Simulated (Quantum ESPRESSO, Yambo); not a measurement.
# BN (R3m): G0W0 in Yambo against the screening cutoff

Wanted: the cheapest screening cutoff that holds the gap of BN (R3m).

Program: Yambo 5.3.0. Level of theory: LDA and many-body steps on it, plane waves. Results are calculated unless marked as measured.

Report form: the programs' logs are mostly left out.

## Step 1: The starting structure

Symmetry: R3m, No. 160, trigonal system. The conventional cell has a = 2.502 Å, b = 2.502 Å, c = 10.119 Å, α = 90.00°, β = 90.00°, γ = 120.00°. Nearest to B lie 3 N at 1.44 Å. Nearest to N lie 3 B at 1.44 Å. Farther neighbours and most contacts between anions are not listed.

Structure file:

```xyz
2
Lattice="1.2511 0.7223 3.3729 -1.2511 0.7223 3.3729 0.0000 -1.4447 3.3729" Properties=species:S:1:pos:R:3 pbc="T T T"
B     0.0000    0.0000   10.1155
N     0.0000    0.0000    3.3672
```

The cell and positions are those that the Materials Project relaxed with its own functionals (PBE, PBE+U or r2SCAN), kept fixed. This is not the form that BN usually takes at ambient conditions.

## Step 2: 3.25 Ha

This step: Yambo 5.3.0; G0W0 on LDA, plane waves, norm-conserving pseudopotentials.

G0W0 replaces the xc potential by the self-energy, built once from these orbitals. Only a window of levels is corrected, while the sums run over the empty bands that the input names.

gw7.in

```
HF_and_locXC
gw0
dyson
ppa
em1d
rim_cut
RandQpts= 1000000
RandGvec= 1 RL
EXXRLvcs= 72 Ry
VXCRLvcs= 288 Ry
Chimod= "HARTREE"
% BndsRnXp
 1 | 58 |
%
NGsBlkXp= 6.5 Ry
% LongDrXp
 1 | 1 | 1 |
%
% GbndRnge
 1 | 58 |
%
DysSolver= "n"
ExtendOut
PPAPntXp= 27.21138 eV
% QPkrange
 6 | 6 | 3 | 6 |
 7 | 7 | 3 | 6 |
 1 | 1 | 3 | 6 |
%
```

On the command line:

```sh
$ OMP_NUM_THREADS=1 mpirun -n 4 yambo -F gw7.in -J gw7 -C gw7 > gw7.log
```

The job ended after 14 s (4 MPI ranks of Arm Neoverse V1, shared host; peak memory 1.2 GiB; 52 s of CPU time).

This step gave:

| Property | Result |
| --- | --- |
| G0W0 gap on the points computed | 6.362 eV |
| starting gap on the mesh | 4.679 eV |
| k of the valence top | 0, 0.25, -0.25 |
| k of the conduction bottom | 0, -0.5, -0.5 |
| least direct G0W0 gap on the computed points | 7.156 eV |
| Z at the valence top | 0.8108 |
| Z at the conduction bottom | 0.8403 |

The gap on the mesh goes from 4.68 eV to 6.36 eV, a correction of +1.68 eV.

## Step 3: 5.25 Ha

gw8.in, as its differences from gw7.in of step 2:

```diff
@@ -14,3 +14,3 @@
 %
-NGsBlkXp= 6.5 Ry
+NGsBlkXp= 10.5 Ry
 % LongDrXp
```

On the command line:

```sh
$ OMP_NUM_THREADS=1 mpirun -n 4 yambo -F gw8.in -J gw8 -C gw8 > gw8.log
```

Run time: 17 s. Hardware: 4 MPI ranks; peak memory 1.2 GiB; 65 s of CPU time.

This step gave:

```
G0W0 gap on the points computed              : 6.423 eV
starting gap on the mesh                     : 4.679 eV
k of the valence top                         : 0, 0.25, -0.25
k of the conduction bottom                   : 0, -0.5, -0.5
least direct G0W0 gap on the computed points : 7.201 eV
Z at the valence top                         : 0.8056
Z at the conduction bottom                   : 0.8389
```

Against the run before, the gap moves by +0.061 eV.

## Step 4: 10.5 Ha

gw9.in, as its differences from gw8.in of step 3:

```diff
@@ -14,3 +14,3 @@
 %
-NGsBlkXp= 10.5 Ry
+NGsBlkXp= 21 Ry
 % LongDrXp
```

On the command line:

```sh
$ OMP_NUM_THREADS=1 mpirun -n 4 yambo -F gw9.in -J gw9 -C gw9 > gw9.log
```

It took 35 s on 4 MPI ranks; peak memory 1.2 GiB; 2.2 min of CPU time.

Numbers from this step:

```yaml
g0w0_gap_on_the_points_computed: 6.442 eV
starting_gap_on_the_mesh: 4.679 eV
k_of_the_valence_top: 0, 0.25, -0.25
k_of_the_conduction_bottom: 0, -0.5, -0.5
least_direct_g0w0_gap_on_the_computed_points: 7.216 eV
```

Against the run before, the gap moves by +0.019 eV.

## Step 5: 13 Ha

gw10.in, as its differences from gw9.in of step 4:

```diff
@@ -14,3 +14,3 @@
 %
-NGsBlkXp= 21 Ry
+NGsBlkXp= 26 Ry
 % LongDrXp
```

On the command line:

```sh
$ OMP_NUM_THREADS=1 mpirun -n 4 yambo -F gw10.in -J gw10 -C gw10 > gw10.log
```

Elapsed: 59 s, on 4 MPI ranks; peak memory 1.2 GiB.

This step gave:

| Quantity | Value |
| --- | --- |
| G0W0 gap on the points computed | 6.444 eV |
| starting gap on the mesh | 4.679 eV |
| k of the valence top | 0, 0.25, -0.25 |
| k of the conduction bottom | 0, -0.5, -0.5 |
| least direct G0W0 gap on the computed points | 7.217 eV |

Against the run before, the gap moves by +0.002 eV.

## Step 6: 16.25 Ha

gw11.in, as its differences from gw10.in of step 5:

```diff
@@ -14,3 +14,3 @@
 %
-NGsBlkXp= 26 Ry
+NGsBlkXp= 32.5 Ry
 % LongDrXp
```

On the command line:

```sh
$ OMP_NUM_THREADS=1 mpirun -n 4 yambo -F gw11.in -J gw11 -C gw11 > gw11.log
```

Elapsed: 1.7 min, on 4 MPI ranks; peak memory 1.2 GiB.

This step gave:

* G0W0 gap on the points computed: 6.444 eV
* starting gap on the mesh: 4.679 eV
* k of the valence top: 0, 0.25, -0.25
* k of the conduction bottom: 0, -0.5, -0.5
* least direct G0W0 gap on the computed points: 7.217 eV

Against the run before, the gap moves by +0.001 eV.

## Step 7: Side by side

Times are wall times on 4 MPI ranks of Arm Neoverse V1, shared host, good to a factor of about two.

```csv
run,mesh,bands,screening cutoff (eV),DFT gap (eV),gap on the mesh (eV),direct (eV),time
3.25 Ha,4×4×4,58,88.4,4.679,6.362,7.156,14 s
5.25 Ha,4×4×4,58,142.9,4.679,6.423,7.201,17 s
10.5 Ha,4×4×4,58,285.7,4.679,6.442,7.216,35 s
13 Ha,4×4×4,58,353.7,4.679,6.444,7.217,59 s
16.25 Ha,4×4×4,58,442.2,4.679,6.444,7.217,1.7 min
```

## Step 8: Summary of results

| Item | Value |
| --- | --- |
| 3.25 Ha | 6.362 eV |
| 5.25 Ha | 6.423 eV |
| 10.5 Ha | 6.442 eV |
| 13 Ha | 6.444 eV |
| 16.25 Ha | 6.444 eV |
| known limits | not at the basis limit; coarse k mesh |

In words: The setting moved: screening cutoff. From 3.25 Ha to 16.25 Ha the gap moves by +0.08 eV, for 7.4 times the time. It holds to 0.03 eV from 5.25 Ha on. Bands and screening cutoff are coupled, so a series along one setting does not show full convergence. Bands and cutoff are finite, so the gap is not at the basis limit. The miss can reach some tenths of an eV and take either sign; the mesh is an error of its own. In the G0W0 runs levels were corrected at 3 k points alone, so a gap called «on the mesh» is the least over those, and an edge elsewhere would be missed. A denser mesh or path gives a starting gap of 4.08 eV: the GW mesh misses a band edge, so its gaps are not the fundamental one. The 4×4×4 mesh is coarse for this cell, which bears on the long-range parts of exchange and screening.

[Paths, hosts, dates, memory and timing lines, banners, echoed tables and standing remarks are left out of the program output.]

[Logs are printed without paths, hosts, clocks, repeated set-up lines and the standing remarks that a program may print on its own settings, such as how far it seeks lower states.]

[Runs of the session that timed out or met a known fault of the program may be left out.]

[Hosts, paths, dates, database ids (printed as entryN), source tags and the programs' standing remarks are cut or masked in the printed files.]

[This study's Quantum ESPRESSO runs used version 7.5.]
